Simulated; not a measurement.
## The energy per atom of K2Se5 (P2_12_12_1)

Aim: the relaxed structure and energy per atom of K2Se5 (P2_12_12_1), a reference for formation energies.

Calculated with an electronic-structure code; plane-wave PAW DFT, r2SCAN; relaxation of a reference phase for chemical potentials; PAW set soft_1.

## Step 1: Starting point

The structure is orthorhombic, space group P2_12_12_1 (No. 19). Conventional cell: a = 6.757 Å, b = 7.016 Å, c = 17.987 Å, α = 90.00°, β = 90.00°, γ = 90.00°. Nearest to K lie 11 Se at 3.45 to 4.25 Å and 4 K at 4.06 to 4.20 Å. Nearest to K lie 11 Se at 3.33 to 4.04 Å and 1 K at 4.06 Å. Nearest to Se lie 2 Se at 2.38 Å and 3 K at 3.63 to 4.25 Å. Nearest to Se lie 2 Se at 2.36 to 2.38 Å and 4 K at 3.55 to 3.64 Å. Nearest to Se lie 1 Se at 2.36 Å and 5 K at 3.33 to 3.64 Å. Nearest to Se lie 2 Se at 2.34 to 2.38 Å and 4 K at 3.42 to 4.02 Å. Farther neighbours and most contacts between anions are not listed.

## Step 2: Reference phase

Lattice and positions are set free, within the symmetry that the program keeps.

Input file r2scan/input.yaml:

```yaml
crystal:
  lattice:
    - [6.7568933, 0.0, 0.0]
    - [0.0, 7.0158493, 0.0]
    - [0.0, 0.0, 17.9865492]
  atoms:
    - { symbol: K, position: [0.87304272, 0.0860287, 0.50624247] }
    - { symbol: K, position: [0.37304272, 0.4139713, 0.49375753] }
    - { symbol: K, position: [0.12695728, 0.5860287, 0.99375753] }
    - { symbol: K, position: [0.62695728, 0.9139713, 0.00624247] }
    - { symbol: K, position: [0.08573371, 0.76115139, 0.33752288] }
    - { symbol: K, position: [0.58573371, 0.73884861, 0.66247712] }
    - { symbol: K, position: [0.91426629, 0.26115139, 0.16247712] }
    - { symbol: K, position: [0.41426629, 0.23884861, 0.83752288] }
    - { symbol: Se, position: [0.46633803, 0.62734432, 0.20517126] }
    - { symbol: Se, position: [0.96633803, 0.87265568, 0.79482874] }
    - { symbol: Se, position: [0.53366197, 0.12734432, 0.29482874] }
    - { symbol: Se, position: [0.03366197, 0.37265568, 0.70517126] }
    - { symbol: Se, position: [0.26055668, 0.86490403, 0.15045866] }
    - { symbol: Se, position: [0.76055668, 0.63509597, 0.84954134] }
    - { symbol: Se, position: [0.73944332, 0.36490403, 0.34954134] }
    - { symbol: Se, position: [0.23944332, 0.13509597, 0.65045866] }
    - { symbol: Se, position: [0.9303351, 0.75880767, 0.16212426] }
    - { symbol: Se, position: [0.4303351, 0.74119233, 0.83787574] }
    - { symbol: Se, position: [0.0696649, 0.25880767, 0.33787574] }
    - { symbol: Se, position: [0.5696649, 0.24119233, 0.66212426] }
    - { symbol: Se, position: [0.07230063, 0.64164482, 0.62630931] }
    - { symbol: Se, position: [0.57230063, 0.85835518, 0.37369069] }
    - { symbol: Se, position: [0.92769937, 0.14164482, 0.87369069] }
    - { symbol: Se, position: [0.42769937, 0.35835518, 0.12630931] }
    - { symbol: Se, position: [0.89690806, 0.57952132, 0.51674296] }
    - { symbol: Se, position: [0.39690806, 0.92047868, 0.48325704] }
    - { symbol: Se, position: [0.10309194, 0.07952132, 0.98325704] }
    - { symbol: Se, position: [0.60309194, 0.42047868, 0.01674296] }
basis:
  ecutwfc: 500
  xc_grid: 2
hamiltonian:
  xc: r2scan
  pseudopotentials: { kind: paw, paw: { folder: soft_1 } }
kpoints:
  mp_grid: { grid: [4, 4, 2] }
scf:
  occupations: { method: fermi_dirac, width: 0.01 }
  max_iter: 150
output:
  forces: true
  stress: true
relax:
  f_tol: 0.01
  max_steps: 60
  cell: {}
checkpoint:
  write: "../r2scan.run"
  compress: false
  write_wavefunctions: false
  write_every: 100000
```

The run is started by

```sh
> dft run input.yaml --threads 4 --pin off --max-ram 6594MiB --backend cpu --events-out ev --progress --plain --runs-dir out
```

Numbers of over 12 decimals in the logs are rounded to 6 here.

Log:

```text
[... repeated set-up lines and file paths are left out, and long positions are rounded to six places ...]
Engine: dft, aarch64-unknown-linux-gnu
Pseudopotentials: kind: paw
Pseudopotential: K, paw, valence charge 9, recommended cutoff 500 eV (meta_gga), soft_1/K.paw
Pseudopotential: Se, paw, valence charge 16, recommended cutoff 500 eV (meta_gga), soft_1/Se.paw
Functional definition: r2SCAN
  parameter k0 = 0.174
  parameter k1 = 0.065
  parameter a1 = 4.9479
  exchange = r2scan_x(k0 = k0, k1 = k1, a1 = a1)
  correlation = r2scan_c
Crystal: 28 atoms, lattice volume = 852.659 Å³
Basis set: ecut = 500 eV, 21641 PW (Γ), exchange–correlation on 100×108×270 points (8 copies of the dense FFT grid, shifted against one another)
Bands: 236, of which v1, the nominal top of the filled ones, is band 196 counted from 1 (195 counted from 0)
Symmetry: 4 space group operations
Space group: P212121 (ITA 19), of the structure as read, at distance tolerance 9.5e-5 Å
k-points: 18 of 32
Non-local potential: K, projectors of the file, l = 0: 3, l = 1: 2, l = 2: 2
Non-local potential: Se, projectors of the file, l = 0: 2, l = 1: 2, l = 2: 3, l = 3: 1
PAW form: soft (Blöchl's): semilocal exchange-correlation on the pseudo side does not see the compensation charge
PAW frozen core: K, regenerated for the run's functional (the file was generated under x = pbe(κ = 0.804, μ = 0.219515), c = pbe(β = 0.066725))
PAW frozen core: Se, regenerated for the run's functional (the file was generated under x = pbe(κ = 0.804, μ = 0.219515), c = pbe(β = 0.066725))
PAW one-centre angular grid: K, 302 points (default); XC on 160 Gauss nodes
PAW one-centre angular grid: Se, 590 points (default); XC on 160 Gauss nodes
Initial density: superposition of atomic densities (chi_scale 0.1, normalization cell, long waves kept (reshape's long-wave potential 0.25 eV rms))
Initial wavefunctions: pseudopotential atomic-orbital guess
Functional: x = r2scan, c = r2scan; τ floored in thin density (d = 2e-4 eV/Å³)
SCF iter   1: F=—  HF=-121940.410979 eV  |F-HF|=—  |Δ(HF+E_count)|=         —  Δρ=4.56e-2  dr2=5.85e1  dr2_τ=5.74e-1  ethr=3.10e-3  ⟨swp⟩=6.0  Hψ=16275  notcnv=0  defer=364
preconditioner: auto → Resta (q_TF=auto, 2.397 Å⁻¹)  ε∞=3.8  [insulator: Δε(μ)=1.093 eV  Ē_g=8.074 eV  σ=0.010 eV  W_gap=1.00  n_scr=200 (ndim 8)  ℏωp=13.5 eV  f_vac=0.031  D(μ)=0.00/eV (n_scr^D=0)  ε∞_Penn≈3.8]
SCF iter   2: F=—  HF=-121926.027137 eV  |F-HF|=—  |Δ(HF+E_count)|=    1.44e1  Δρ=2.24e-2  dr2=1.06e1  dr2_τ=1.60e-1  ethr=3.10e-3  ⟨swp⟩=3.0  Hψ=6786  notcnv=0  defer=639
SCF iter   3: F=—  HF=-121922.265305 eV  |F-HF|=—  |Δ(HF+E_count)|=    3.76e0  Δρ=7.52e-3  dr2=1.32e0  dr2_τ=2.97e-2  ethr=2.71e-3  ⟨swp⟩=3.1  Hψ=6958  notcnv=0  defer=476
automatic band count: iteration 3 solves 227 bands in place of 236: the levels show a gap, and the empty bands left out lie too high to hold charge; the band table lists the bands solved (type scf.n_extra_bands for more)
SCF iter   4: F=—  HF=-121921.887826 eV  |F-HF|=—  |Δ(HF+E_count)|=   3.77e-1  Δρ=3.30e-3  dr2=1.69e-1  dr2_τ=5.80e-3  ethr=3.37e-4  ⟨swp⟩=3.2  Hψ=8045  notcnv=0  defer=476
SCF iter   5: F=—  HF=-121921.870159 eV  |F-HF|=—  |Δ(HF+E_count)|=   1.77e-2  Δρ=1.12e-3  dr2=1.62e-2  dr2_τ=6.40e-4  ethr=4.31e-5  ⟨swp⟩=3.2  Hψ=7628  notcnv=0  defer=472
SCF iter   6: F=—  HF=-121921.874612 eV  |F-HF|=—  |Δ(HF+E_count)|=   4.45e-3  Δρ=3.13e-4  dr2=1.11e-3  dr2_τ=6.08e-5  ethr=4.14e-6  ⟨swp⟩=2.8  Hψ=7265  notcnv=0  defer=472
SCF iter   7: F=—  HF=-121921.875229 eV  |F-HF|=—  |Δ(HF+E_count)|=   6.16e-4  Δρ=1.12e-4  dr2=1.51e-4  dr2_τ=7.48e-6  ethr=2.83e-7  ⟨swp⟩=2.0  Hψ=7228  notcnv=0  defer=472
SCF iter   8: F=—  HF=-121921.875219 eV  |F-HF|=—  |Δ(HF+E_count)|=   9.72e-6  Δρ=4.56e-5  dr2=1.91e-5  dr2_τ=9.57e-7  ethr=3.85e-8  ⟨swp⟩=2.0  Hψ=7142  notcnv=0  defer=472
SCF iter   9: F=—  HF=-121921.875196 eV  |F-HF|=—  |Δ(HF+E_count)|=   2.31e-5  Δρ=1.17e-5  dr2=1.66e-6  dr2_τ=8.06e-8  ethr=4.87e-9  ⟨swp⟩=2.0  Hψ=7220  notcnv=0  defer=472
SCF iter  10: F=—  HF=-121921.875197 eV  |F-HF|=—  |Δ(HF+E_count)|=   7.41e-7  Δρ=4.32e-6  dr2=2.71e-7  dr2_τ=9.38e-9  ethr=4.23e-10  ⟨swp⟩=2.0  Hψ=7142  notcnv=0  defer=472
SCF iter  11: F=-121921.875197 eV  HF=-121921.875197 eV  |F-HF|=1.17e-8  |Δ(HF+E_count)|=   2.27e-8  Δρ=1.68e-6  dr2=2.93e-8  dr2_τ=1.08e-9  ethr=2.55e-11  ⟨swp⟩=4.0  Hψ=13590  notcnv=0
SCF 1 converged in 11 iterations: F = -121921.875197 eV  dr2 = 2.93e-8
  greatest PAW one-centre occupation: 1.000 electrons in one spin orbital (limit 2), on the Se atom at site 9 (counted from 0), in its partial waves of l = 2
relax step   1: F+E_penalty+E_count = -121921.87519661 eV  Δ(F+E_penalty+E_count) = +0.000e0 eV  max|allowed force component| = 2.643e-2 eV/Å  Δτ_max = 0.0000 Å  P = -0.021 GPa  Ω = 852.659 Å³  (11 SCF iters, dr2 threshold 1.00e-7 eV, accepted)
[... the SCF cycles and remarks between the steps are left out from here to the last step ...]
relax step   2: F+E_penalty+E_count = -121921.87653022 eV  Δ(F+E_penalty+E_count) = -1.334e-3 eV  max|allowed force component| = 9.703e-3 eV/Å  Δτ_max = 0.0147 Å  P = -0.014 GPa  Ω = 853.280 Å³  energy of the carried Pulay correction = -3.888e-5 eV  (7 SCF iters, dr2 threshold 4.37e-8 eV, accepted)
Initial wavefunctions: pseudopotential atomic-orbital guess (no wavefunctions were taken with the density)
iter 1 solved again at ethr=4.20e-8 eV; its pass at ethr=3.10e-3 eV (dr2=1.65e-4 eV) is discarded
SCF iter   1: F=—  HF=-121921.876584 eV  |F-HF|=—  |Δ(HF+E_count)|=         —  Δρ=1.78e-5  dr2=7.77e-8  dr2_τ=3.29e-9  ethr=4.20e-8  ⟨swp⟩=5.7  Hψ=27578  notcnv=0
SCF iter   2: F=—  HF=-121921.876573 eV  |F-HF|=—  |Δ(HF+E_count)|=   1.15e-5  Δρ=8.95e-6  dr2=1.84e-8  dr2_τ=2.50e-7  ethr=1.98e-11  ⟨swp⟩=3.3  Hψ=9839  notcnv=0
SCF iter   3: F=—  HF=-121921.876575 eV  |F-HF|=—  |Δ(HF+E_count)|=   2.23e-6  Δρ=2.18e-6  dr2=2.78e-9  dr2_τ=1.45e-8  ethr=4.69e-12  ⟨swp⟩=2.0  Hψ=7776  notcnv=0
SCF iter   4: F=—  HF=-121921.876575 eV  |F-HF|=—  |Δ(HF+E_count)|=   1.42e-7  Δρ=2.10e-7  dr2=5.26e-10  dr2_τ=5.72e-11  ethr=1.00e-12  ⟨swp⟩=2.0  Hψ=7776  notcnv=0
SCF iter   5: F=-121921.876575 eV  HF=-121921.876575 eV  |F-HF|=3.49e-10  |Δ(HF+E_count)|=  4.80e-10  Δρ=1.40e-7  dr2=1.15e-10  dr2_τ=4.26e-11  ethr=1.00e-12  ⟨swp⟩=4.0  Hψ=11921  notcnv=0
SCF 3 converged in 5 iterations: F = -121921.876575 eV  dr2 = 1.15e-10
relax step   3: F+E_penalty+E_count = -121921.87657511 eV  Δ(F+E_penalty+E_count) = -4.489e-5 eV  max|allowed force component| = 9.692e-3 eV/Å  Δτ_max = 0.0000 Å  P = -0.014 GPa  Ω = 853.280 Å³  stress off target by 3.22e-2 GPa  SCF on the basis re-selected at this cell (its energy is not comparable with the rows above)  (5 SCF iters)
basis re-selected at this cell: Δ(F+E_penalty+E_count) = -4.489e-5 eV, ΔP = +0.000 GPa vs the last step (what re-selecting the basis moved, of the pressure what is left beyond the Pulay correction that the steps carried, after the strain that the cell walked [...]
SCF converged after 5 iterations
Free energy (F): -121921.876575 eV
Harris-Foulkes:  -121921.876575 eV  (|F-HF|=3.49e-10)
Internal energy: -121921.876575 eV  (E = F + TS)
E sigma→0 (E₀):  -121921.876575 eV
Fermi energy:    5.478021 eV
--- Per-component energies (eV) ---
  E_band       = -9660.827299
  E_kinetic    = 4246.132722
  E_local      = -65981.297358  (includes V_loc(G=0)·N_el)
  E_nonlocal   = -6973.049976
  E_hartree    = 33256.733787
  E_xc         = -2688.104952
  E_vxc        = -3437.712747  (∫ρ·V_xc dr)
  E_paw        = -49145.386532  (= ΣΔE_a)
  E_vpaw       = -4218.556852  (= ΣTr[D̂ρ^β])
  E_aug_tail   = -0.000157  (compensation charges beyond the density's cutoff)
  E_vtau       = 190.189192  (kinetic-family band-sum trace: ∫τ·v_τ [+ j·A + Jᵃ·Aᵃ] dr)
  E_ewald      = -34600.039426
  E_core_change = -36.864682  (= ΣΔE_core)
  E_smearing   = -0.000000  (= −TS)
  E_closure    = 0.000000  (closes the sum)
  Σ components = -121921.876575   (vs F -121921.876575, Δ=0.00e0)
--- Forces (eV/Å), atoms counted from 1 ---
  atom   1  K     -0.00057257     0.00035669    -0.00085763
  atom   2  K     -0.00057257    -0.00035669     0.00085763
  atom   3  K      0.00057257     0.00035669     0.00085763
  atom   4  K      0.00057257    -0.00035669    -0.00085763
  atom   5  K      0.00969177    -0.00058449    -0.00009446
  atom   6  K      0.00969177     0.00058449     0.00009446
  atom   7  K     -0.00969177    -0.00058449     0.00009446
  atom   8  K     -0.00969177     0.00058449    -0.00009446
  atom   9  Se    -0.00013098     0.00563098    -0.00211484
  atom  10  Se    -0.00013098    -0.00563098     0.00211484
  atom  11  Se     0.00013098     0.00563098     0.00211484
  atom  12  Se     0.00013098    -0.00563098    -0.00211484
  atom  13  Se     0.00414688    -0.00514095     0.00335669
  atom  14  Se     0.00414688     0.00514095    -0.00335669
  atom  15  Se    -0.00414688    -0.00514095    -0.00335669
  atom  16  Se    -0.00414688     0.00514095     0.00335669
  atom  17  Se    -0.00202085    -0.00006425     0.00388682
  atom  18  Se    -0.00202085     0.00006425    -0.00388682
  atom  19  Se     0.00202085    -0.00006425    -0.00388682
  atom  20  Se     0.00202085     0.00006425     0.00388682
  atom  21  Se     0.00230850     0.00728804     0.00253210
  atom  22  Se     0.00230850    -0.00728804    -0.00253210
  atom  23  Se    -0.00230850     0.00728804    -0.00253210
  atom  24  Se    -0.00230850    -0.00728804     0.00253210
  atom  25  Se    -0.00462281    -0.00044236     0.00264153
  atom  26  Se    -0.00462281     0.00044236    -0.00264153
  atom  27  Se     0.00462281    -0.00044236    -0.00264153
  atom  28  Se     0.00462281     0.00044236     0.00264153
  max |Σ_I F_I| component: 1.73e-18 eV/Å
--- Stress (GPa, compression-positive) ---
        0.002327      -0.000000      -0.000000
       -0.000000      -0.010856      -0.000000
       -0.000000      -0.000000      -0.032210
  P = ⅓ Tr σ = -0.0136 GPa (-0.136 kbar)
--- Relaxed structure (2 steps of the walk, 2 accepted, 1 SCFs on fresh bases) ---
  F+E_penalty+E_count = -121921.87657511 eV   max|allowed force component| = 9.692e-3 eV/Å   (the final SCF, on the basis selected at the relaxed cell)
  cell:  # Å, volume = 853.2796 Å³
    - [6.758107, 0, 0]
    - [0, 7.016757, 2.136177675255867e-19]
    - [0, 5.476523684157707e-19, 17.994087]
  atoms:
    - { symbol: K, position: [0.873968, 0.086232, 0.506269] }
    - { symbol: K, position: [0.373968, 0.413768, 0.493731] }
    - { symbol: K, position: [0.126032, 0.586232, 0.993731] }
    - { symbol: K, position: [0.626032, 0.913768, 0.006269] }
    - { symbol: K, position: [0.087402, 0.760832, 0.337596] }
    - { symbol: K, position: [0.587402, 0.739168, 0.662404] }
    - { symbol: K, position: [0.912598, 0.260832, 0.162404] }
    - { symbol: K, position: [0.412598, 0.239168, 0.837596] }
    - { symbol: Se, position: [0.465099, 0.626595, 0.204696] }
    - { symbol: Se, position: [0.965099, 0.873405, 0.795304] }
    - { symbol: Se, position: [0.534901, 0.126595, 0.295304] }
    - { symbol: Se, position: [0.034901, 0.373405, 0.704696] }
    - { symbol: Se, position: [0.259248, 0.864003, 0.150209] }
    - { symbol: Se, position: [0.759248, 0.635997, 0.849791] }
    - { symbol: Se, position: [0.740752, 0.364003, 0.349791] }
    - { symbol: Se, position: [0.240752, 0.135997, 0.650209] }
    - { symbol: Se, position: [0.929106, 0.758642, 0.162163] }
    - { symbol: Se, position: [0.429106, 0.741358, 0.837837] }
    - { symbol: Se, position: [0.070894, 0.258642, 0.337837] }
    - { symbol: Se, position: [0.570894, 0.241358, 0.662163] }
    - { symbol: Se, position: [0.073692, 0.641846, 0.625687] }
    - { symbol: Se, position: [0.573692, 0.858154, 0.374313] }
    - { symbol: Se, position: [0.926308, 0.141846, 0.874313] }
    - { symbol: Se, position: [0.426308, 0.358154, 0.125687] }
    - { symbol: Se, position: [0.897478, 0.579912, 0.516359] }
    - { symbol: Se, position: [0.397478, 0.920088, 0.483641] }
    - { symbol: Se, position: [0.102522, 0.079912, 0.983641] }
    - { symbol: Se, position: [0.602522, 0.420088, 0.016359] }
```

Run time: 12 min. Hardware: 4 threads of Arm Neoverse V1, shared host; peak memory 5.6 GiB.

Step by step:

```csv
step,energy less that of the first step (eV),largest force component (eV/Å),pressure (GPa),volume (Å³)
1,0.0000,0.0264,-0.02,852.66
2,-0.0013,0.0097,-0.01,853.28
3*,-0.0014,0.0097,-0.01,853.28
```

Relaxation steps marked * repeat the geometry before them on a plane-wave basis chosen anew for their cell, so energy and pressure can jump there.

The run keeps the 4 symmetry operations that it works with, so distortions that break them were not tested.

```
conventional cell, symmetrised  before   after  change
                         a (Å)   6.757   6.758  +0.0 %
                         b (Å)   7.016   7.017  +0.0 %
                         c (Å)  17.987  17.994  +0.0 %
              volume (Å³/atom)   30.45   30.47  +0.1 %
```

The atoms that moved most (Å, as changes of fractional coordinates times the final cell):

```
atom      dx      dy      dz  length
Se21   0.009   0.001  -0.011   0.015
Se24  -0.009  -0.001  -0.011   0.015
Se22   0.009  -0.001   0.011   0.015
Se23  -0.009   0.001   0.011   0.015
Se10  -0.008   0.005   0.009   0.013
Se12   0.008   0.005  -0.009   0.013
 Se9  -0.008  -0.005  -0.009   0.013
Se11   0.008  -0.005   0.009   0.013
```

Final coordinates:

```xyz
28
Lattice="6.7581 0.0000 0.0000 0.0000 7.0168 0.0000 0.0000 0.0000 17.9941" Properties=species:S:1:pos:R:3 pbc="T T T"
K     5.9064    0.6051    9.1098
K     2.5273    2.9033    8.8842
K     0.8517    4.1134   17.8813
K     4.2308    6.4117    0.1128
K     0.5907    5.3386    6.0747
K     3.9697    5.1866   11.9193
K     6.1674    1.8302    2.9223
K     2.7884    1.6782   15.0718
Se    3.1432    4.3967    3.6833
Se    6.5222    6.1285   14.3108
Se    3.6149    0.8883    5.3137
Se    0.2359    2.6201   12.6804
Se    1.7520    6.0625    2.7029
Se    5.1311    4.4626   15.2912
Se    5.0061    2.5541    6.2942
Se    1.6270    0.9543   11.6999
Se    6.2790    5.3232    2.9180
Se    2.8999    5.2019   15.0761
Se    0.4791    1.8148    6.0791
Se    3.8582    1.6935   11.9150
Se    0.4980    4.5037   11.2587
Se    3.8771    6.0215    6.7354
Se    6.2601    0.9953   15.7325
Se    2.8810    2.5131    2.2616
Se    6.0653    4.0691    9.2914
Se    2.6862    6.4560    8.7027
Se    0.6929    0.5607   17.6997
Se    4.0719    2.9477    0.2944
```

Numbers from this step:

```yaml
energy_per_atom_on_the_program_s_zero: -4354.3527 eV
```

The cell grew by 0.1 % in volume. From the first step to the last the energy fell by 0.001 eV, across changes of basis, and the largest move was 0.015 Å (Se21 and 3 other atoms alike).

## Step 3: Outcome

```json
{"formation energy from K (bcc) and Se (trigonal (grey) selenium)": "-0.687 eV/atom", "volume per atom, start and end": "30.45 and 30.47 Å³", "cell vectors at the end, lengths": "6.758, 7.017, 17.994 Å"}
```

The cell grew by 0.1 % in volume. From the first step to the last the energy fell by 0.001 eV, across changes of basis, and the largest move was 0.015 Å (Se21 and 3 other atoms alike). The energy per atom is on the program's own zero and has a meaning only in differences between runs alike.

[Logs are printed without paths, hosts, clocks, repeated set-up lines and the standing remarks that a program may print on its own settings, such as how far it seeks lower states.]

[Elemental Th, Pa, Ac and Ra were run at their measured lattice, without relaxation.]

[Hosts, paths, dates, database ids (printed as entryN), source tags and the programs' standing remarks are cut or masked in the printed files.]
